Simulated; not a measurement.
**From LDA to G0W0: CdGa2Se4 (I-4)**

Aim: the quasiparticle gap of CdGa2Se4 (I-4), starting from LDA.

Program: an electronic-structure code. Level of theory: LDA, then G0W0 on it, plane waves, PAW. Results are calculated unless marked as measured.

Most raw output is cut from this account.

In doubt: masses and optical values from hybrid runs of this build are listed as unsure (in some of the runs), which bears on the screening that GW takes from such a start.

## Step 1: The structure

It takes space group I-4 (No. 82, tetragonal). The conventional cell has a = 5.743 Å, b = 5.743 Å, c = 10.730 Å, α = 90.00°, β = 90.00°, γ = 90.00°. Nearest to Cd lie 4 Se at 2.62 Å. Ga has 4 Se at 2.41 Å nearest. Nearest to Ga lie 4 Se at 2.41 Å. Se has 2 Ga at 2.41 Å and 1 Cd at 2.62 Å nearest. Farther neighbours and most contacts between anions are not listed.

Geometry: measured cell, ions relaxed with LDA. The runs that relaxed it are not among those shown.

The logs state that the PAW files were generated under PBE.

## Step 2: The LDA band structure

Levels along a band path and on the mesh show where this functional puts the band edges.

This step: DFT, LDA, plane waves, PAW; PAW set soft_1.

File input.yaml:

```yaml
crystal:
  lattice:
    - [-2.8715, 2.8715, 5.365]
    - [2.8715, -2.8715, 5.365]
    - [2.8715, 2.8715, -5.365]
  atoms:
    - { symbol: Cd, position: [0.0, 0.0, 0.0] }
    - { symbol: Ga, position: [0.75, 0.25, 0.5] }
    - { symbol: Ga, position: [0.5, 0.5, 0.0] }
    - { symbol: Se, position: [0.3968223944, 0.4127217193, 0.5321185268] }
    - { symbol: Se, position: [0.5872782807, 0.1193968075, -0.0158993249] }
    - { symbol: Se, position: [0.8806031925, 0.8647038676, 0.4678814732] }
    - { symbol: Se, position: [0.1352961324, 0.6031776056, 1.0158993249] }
kpoints:
  mp_grid: { grid: [6, 6, 6] }
  band_path:
    path:
      - [[0.0, 0.0, 0.0], [0.0, 0.0, 0.5], [0.25, 0.25, 0.25], [0.0, 0.5, 0.0], [0.0, 0.0, 0.0], [0.5, 0.5, -0.5], [0.32161734, 0.67838266, -0.32161734]]
      - [[-0.32161734, 0.32161734, 0.32161734], [0.0, 0.0, 0.0]]
      - [[0.0, 0.0, 0.5], [-0.14323468, 0.14323468, 0.5]]
      - [[0.5, 0.5, -0.14323468], [0.5, 0.5, -0.5]]
    npoints: 10
hamiltonian:
  xc: lda
  pseudopotentials: { kind: paw, paw: { folder: soft_1 }, xc_functional: pbe }
scf:
  occupations: { method: fermi_dirac, width: 0.02 }
  n_extra_bands: 6
output:
  eigenvalues: true
```

Run with:

```console
$ dft run input.yaml --threads 24 --pin off --max-ram 82944MiB --backend cuda --events-out ev --progress --plain --runs-dir out --devices 1 --max-vram 78GiB
```

Elapsed: 1.8 s, on 1 × NVIDIA GB200 (shared by 2 runs) with 24 threads of Arm Neoverse V2, shared host; peak memory 0.98 GiB.

This step gave:

| Property | Result |
| --- | --- |
| filled bands | 55 |
| gap | 1.287 eV |
| valence top at | Γ |
| conduction bottom at | Γ |
| least direct gap | 1.287 eV |

Over mesh and path the gap is 1.287 eV, direct, at k = Γ.

The electronic bands at the labelled points (eV, zero at the top of the highest nominally filled band):

```tsv
point	band 52	band 53	band 54	band 55	band 56	band 57	band 58	band 59
Γ	-1.79	-0.14	0.00	0.00	1.29	2.87	2.94	4.87
halfway	-1.36	-1.06	-0.65	-0.17	2.78	3.00	3.74	4.45
X	-0.90	-0.71	-0.45	-0.36	2.01	2.36	3.68	4.60
halfway	-0.91	-0.69	-0.63	-0.48	2.27	2.48	3.43	4.61
P	-0.88	-0.86	-0.66	-0.60	2.61	2.79	2.92	4.60
halfway	-1.24	-0.99	-0.70	-0.47	2.74	3.10	3.53	4.75
N	-1.46	-1.06	-0.96	-0.37	3.23	3.50	4.03	4.50
halfway	-1.48	-1.24	-0.42	-0.17	2.56	3.34	3.63	3.89
Γ	-1.79	-0.14	0.00	0.00	1.29	2.87	2.94	4.87
halfway	-1.57	-1.06	-0.42	-0.42	2.34	2.82	3.48	3.57
M	-1.33	-1.33	-0.85	-0.85	2.47	2.62	2.90	2.90
halfway	-1.47	-1.08	-0.94	-0.66	2.60	2.85	3.10	3.38
S	-1.48	-1.37	-0.59	-0.40	2.87	3.36	3.48	3.97
jump to S0	-1.48	-1.37	-0.59	-0.40	2.87	3.36	3.48	3.97
halfway	-1.43	-1.15	-0.60	-0.29	2.86	3.63	3.76	4.04
Γ	-1.79	-0.14	0.00	0.00	1.29	2.87	2.94	4.87
jump to X	-0.90	-0.71	-0.45	-0.36	2.01	2.36	3.68	4.60
halfway	-0.92	-0.72	-0.54	-0.37	2.10	2.45	3.80	4.70
R	-0.98	-0.77	-0.69	-0.45	2.36	2.68	3.90	4.71
jump to G	-0.98	-0.77	-0.69	-0.45	2.36	2.68	3.90	4.71
halfway	-1.23	-1.00	-0.85	-0.77	2.77	2.96	3.38	3.52
M	-1.33	-1.33	-0.85	-0.85	2.47	2.62	2.90	2.90
```

## Step 3: One-shot GW

G0W0 replaces the xc potential by a self-energy built once from the orbitals of the start. Levels are corrected in the window of bands that the input names, at points of the mesh.

This step: G0W0 on LDA, plane waves, PAW; PAW set soft_1.

input.yaml, the sections that differ from step 2:

```yaml
kpoints:
  mp_grid: { grid: [4, 4, 4] }
scf:
  occupations: { method: fixed }
gw:
  n_empty_bands: 970
  ecut_chi: 180.0
  qp_bands: [v2, c2]
  qp_kpoints: band_edges
  screening: { model: contour_deformation }
# crystal, hamiltonian: as in step 2
# output: removed
```

Elapsed: 1.9 min, on 1 × NVIDIA GB200 (shared by 2 runs) with 24 threads; peak memory 4.6 GiB; 4.4 min of CPU time.

This step gave:

```yaml
bands_summed: 1025
rpa_eps_infinity_on_this_mesh_eigenvalues: 7.954, 8.291, 8.291
plane_waves_in_the_screening_matrix: 975
q_points_in_the_mesh: 64
g0w0_gap_over_the_corrected_points: 2.353 eV
k_of_the_valence_top: 0, 0, 0
k_of_the_conduction_bottom: 0, 0, 0
starting_gap_on_the_mesh: 1.287 eV
z_at_the_valence_top: 0.7569
z_at_the_conduction_bottom: 0.7854
least_direct_g0w0_gap_over_the_corrected_points: 2.353 eV
```

Over 12 of 14 irreducible mesh points the G0W0 gap is 2.353 eV, direct, at k = Γ. The LDA gap of this run on the mesh is 1.287 eV. The two states that bound the G0W0 gap lie that far apart at the start, so the correction of the gap is 2.353 − 1.287 = +1.066 eV. The start of this run differs from the step before in mesh (6×6×6 and 4×4×4).

Labels follow the order of the start: v1 is the top filled band, c1 the lowest empty one; levels that stay degenerate share a row, the window can cut a multiplet, doubted levels are not marked in this list, bands outside the window were not corrected, and the list may be a part of the corrected levels. The levels before and after the correction (eV, zero at the valence-band top of each column):

```tsv
	conduction bottom	valence top
Kohn-Sham	1.29	0.00
G0W0	2.35	0.00
```

```tsv
	level	occupation	energy (eV)
Kohn-Sham	Γ v2-v1	2	0.000
Kohn-Sham	Γ c1	0	1.287
Kohn-Sham	Γ c2	0	2.874
G0W0	Γ v2-v1	2	0.000
G0W0	Γ c1	0	2.353
G0W0	Γ c2	0	3.930
```

The parts of the quasiparticle energy for the two states that bound the G0W0 gap, in eV on the run's own scale (QP = start + Σx + Σc − Vxc, with Σc at the quasiparticle energy):

```tsv
edge	k	band	start	Σx	Σc	Vxc	Z	QP
valence top	Γ	54	6.445	−18.650	1.442	−16.622	0.757	5.860
conduction bottom	Γ	56	7.732	−10.339	−3.589	−14.409	0.785	8.213
```

## Step 4: Spin-orbit coupling in LDA

This run has two-component orbitals with spin-orbit coupling.

This step: DFT, LDA with spin-orbit coupling, plane waves, PAW; PAW set soft_1.

input.yaml: that of step 3 with these lines changed.

```diff
@@ -14,13 +14,24 @@
 kpoints:
-  mp_grid: { grid: [4, 4, 4] }
+  mp_grid: { grid: [6, 6, 6] }
+  band_path:
+    path:
+      - [0.0, 0.0, 0.0]
+      - [0.0, 0.0, 0.5]
+      - [0.25, 0.25, 0.25]
+      - [0.0, 0.5, 0.0]
+      - [0.5, 0.5, -0.5]
+      - [0.32161734, 0.67838266, -0.32161734]
+      - [-0.32161734, 0.32161734, 0.32161734]
+      - [-0.14323468, 0.14323468, 0.5]
+    npoints: 1
 hamiltonian:
   xc: lda
-  pseudopotentials: { kind: paw, paw: { folder: soft_1 }, xc_functional: pbe }
+  pseudopotentials: { kind: paw_fr, paw: { folder: soft_1 }, xc_functional: pbe }
 scf:
-  occupations: { method: fixed }
-gw:
-  n_empty_bands: 970
-  ecut_chi: 180.0
-  qp_bands: [v2, c2]
-  qp_kpoints: band_edges
-  screening: { model: contour_deformation }
+  occupations: { method: fermi_dirac, width: 0.02 }
+  n_extra_bands: 12
+magnetization:
+  noncollinear: true
+  spin_orbit: true
+output:
+  eigenvalues: true
```

Wall time 3.3 s (1 × NVIDIA GB200 (shared by 2 runs) with 24 threads); peak memory 1.4 GiB; 32 s of CPU time.

This step gave:

* gap: 1.150 eV
* valence top at: Γ
* conduction bottom at: Γ
* least direct gap: 1.150 eV

Over mesh and listed points the gap is 1.150 eV, direct, at k = Γ. LDA+SOC against LDA: 1.150 − 1.287 = −0.137 eV, with the same mesh, set of files (read in its fully relativistic form for the spin-orbit run) and cutoff, and both edges at the same k points. The spin-orbit run sees mesh and listed points alone, so its gap is an upper bound: the coupling can move an edge off these points, the more so as this crystal has no centre of inversion, and the change over the zone, its sign included where it is small, is not known.

## Step 5: The runs together

Each gap is the least one over the points named; times are wall times on shared hosts, not benchmarks. A G0W0 time includes the run's own self-consistent start. Runs with listed points see these and the mesh alone, so an edge that moves elsewhere is missed. Rows marked * are further runs, not shown as steps, whose inputs differ from the G0W0 step on the same start in the columns given; solver thresholds can differ too.

```tsv
level	mesh	files, cutoff	bands summed, screening	points	gap (eV)	valence top	conduction bottom	least direct gap (eV)	time
LDA	6×6×6	soft_1 PAW, 420 eV	-	mesh and path	1.287	Γ	Γ	1.287	1.8 s
LDA+SOC	6×6×6	soft_1 PAW, 420 eV	-	mesh and listed points	1.150	Γ	Γ	1.150	3.3 s
G0W0@LDA*	4×4×4	soft_1 PAW, 420 eV	214, 54 eV	12 of 14 irreducible mesh points	2.283	Γ	Γ	2.283	8.5 s
G0W0@LDA*	4×4×4	soft_1 PAW, 420 eV	505, 108 eV	12 of 14 irreducible mesh points	2.346	Γ	Γ	2.346	26 s
G0W0@LDA	4×4×4	soft_1 PAW, 420 eV	1025, 180 eV	12 of 14 irreducible mesh points	2.353	Γ	Γ	2.353	1.9 min
G0W0@LDA*	4×4×4	soft_1 PAW, 420 eV	505, 108 eV, plasmon pole	12 of 14 irreducible mesh points	2.386	Γ	Γ	2.386	17 s
```

## Step 6: Outcome

```
LDA gap over mesh and path                         : 1.287 eV, direct, at k = Γ
G0W0@LDA gap over 12 of 14 irreducible mesh points : 2.353 eV, direct, at k = Γ
LDA+SOC gap over mesh and listed points            : 1.150 eV
GW settings                                        : 4×4×4 mesh, 970 empty bands, screening to 180 eV, PAW set soft_1 files
known limits                                       : finite bands, screening cutoff and k mesh; no spin-orbit coupling in G0W0; d shells not analysed
```

What this shows: Over 12 of 14 irreducible mesh points the G0W0 gap is 2.353 eV, direct, at k = Γ. The LDA gap of this run on the mesh is 1.287 eV. The two states that bound the G0W0 gap lie that far apart at the start, so the correction of the gap is 2.353 − 1.287 = +1.066 eV. The valence state moves by 5.860 − 6.445 = −0.585 eV and the conduction state by 8.213 − 7.732 = +0.481 eV, on the run's own scale; with 214 bands the edge states move by −0.034 and +0.962 eV, so the split between the edges depends on the bands and cutoff. Both edges that LDA shows over mesh and path lie at k points where levels were corrected. Levels at other points were not corrected, so a lower G0W0 gap elsewhere in the zone is not ruled out. From 214 bands and 54 eV to 1025 bands and 180 eV the gap moves by 2.353 − 2.283 = +0.070 eV (rung by rung 2.283, 2.346, 2.353 eV); bands and screening cutoff rise together, so their parts are not told apart. A line in one over the bands through the two highest rungs gives 2.353 + (2.353 − 2.346) × 505 / (1025 − 505) = 2.360 eV, and through the pair below 2.346 + (2.346 − 2.283) × 214 / (505 − 214) = 2.392 eV. From the gaps as printed the two differ by 0.032 eV, at the edge of the 0.030 eV asked, so no limit is taken and it is not known. With the plasmon pole model in place of the contour deformation model and all else as in the G0W0@LDA row with 505 bands, the gap differs by 2.386 − 2.346 = +0.040 eV. G0W0 on other starts in this series, not shown as steps and not all at these settings: 2.943 eV on HSE06 (4×4×4, soft_1 PAW, 505 bands, 108 eV). LDA+SOC against LDA: 1.150 − 1.287 = −0.137 eV, with the same mesh, set of files (read in its fully relativistic form for the spin-orbit run) and cutoff, and both edges at the same k points. The spin-orbit run sees mesh and listed points alone, so its gap is an upper bound: the coupling can move an edge off these points, the more so as this crystal has no centre of inversion, and the change over the zone, its sign included where it is small, is not known. What spin-orbit coupling does to the G0W0 levels was not computed, so no sum with the G0W0 gap is formed. The G0W0 runs are scalar-relativistic. One-shot GW is known to converge slowly in bands for compounds with shallow d shells. The cell holds Cd and Ga; the filling of the d shell and its place against the gap were not analysed here. No pair of G0W0 runs that differ in the mesh alone is shown (4×4×4 is a supercell whose nearest images lie 23 Å apart), so the error from the mesh is not known here. G0W0 is shown with one set of atomic data (soft_1 PAW), so the error from the files is not known here.

[Paths, hosts, dates, memory and timing lines, banners, echoed tables and standing remarks are left out of the program output.]

[Logs are printed without paths, hosts, clocks, repeated set-up lines and the standing remarks that a program may print on its own settings, such as how far it seeks lower states.]

[Runs of the session that timed out or met a known fault of the program may be left out.]

[Cells called generated may have been cut or substituted from an entry of the Crystallography Open Database or the Materials Project.]

[Hosts, paths, dates, database ids (printed as entryN), source tags and the programs' standing remarks are cut or masked in the printed files.]

[Where an RPA ε∞ is given, it is that of the G0W0 mesh and is not shown converged in it. Names of k-points follow the symmetry that the program found, which can be lower than the space group named. Band edges on a path are those of the sampled points; other points can move an edge, and change direct to indirect where valleys lie close.]

[Hybrid gaps are those of their k-mesh and are not shown converged in it.]
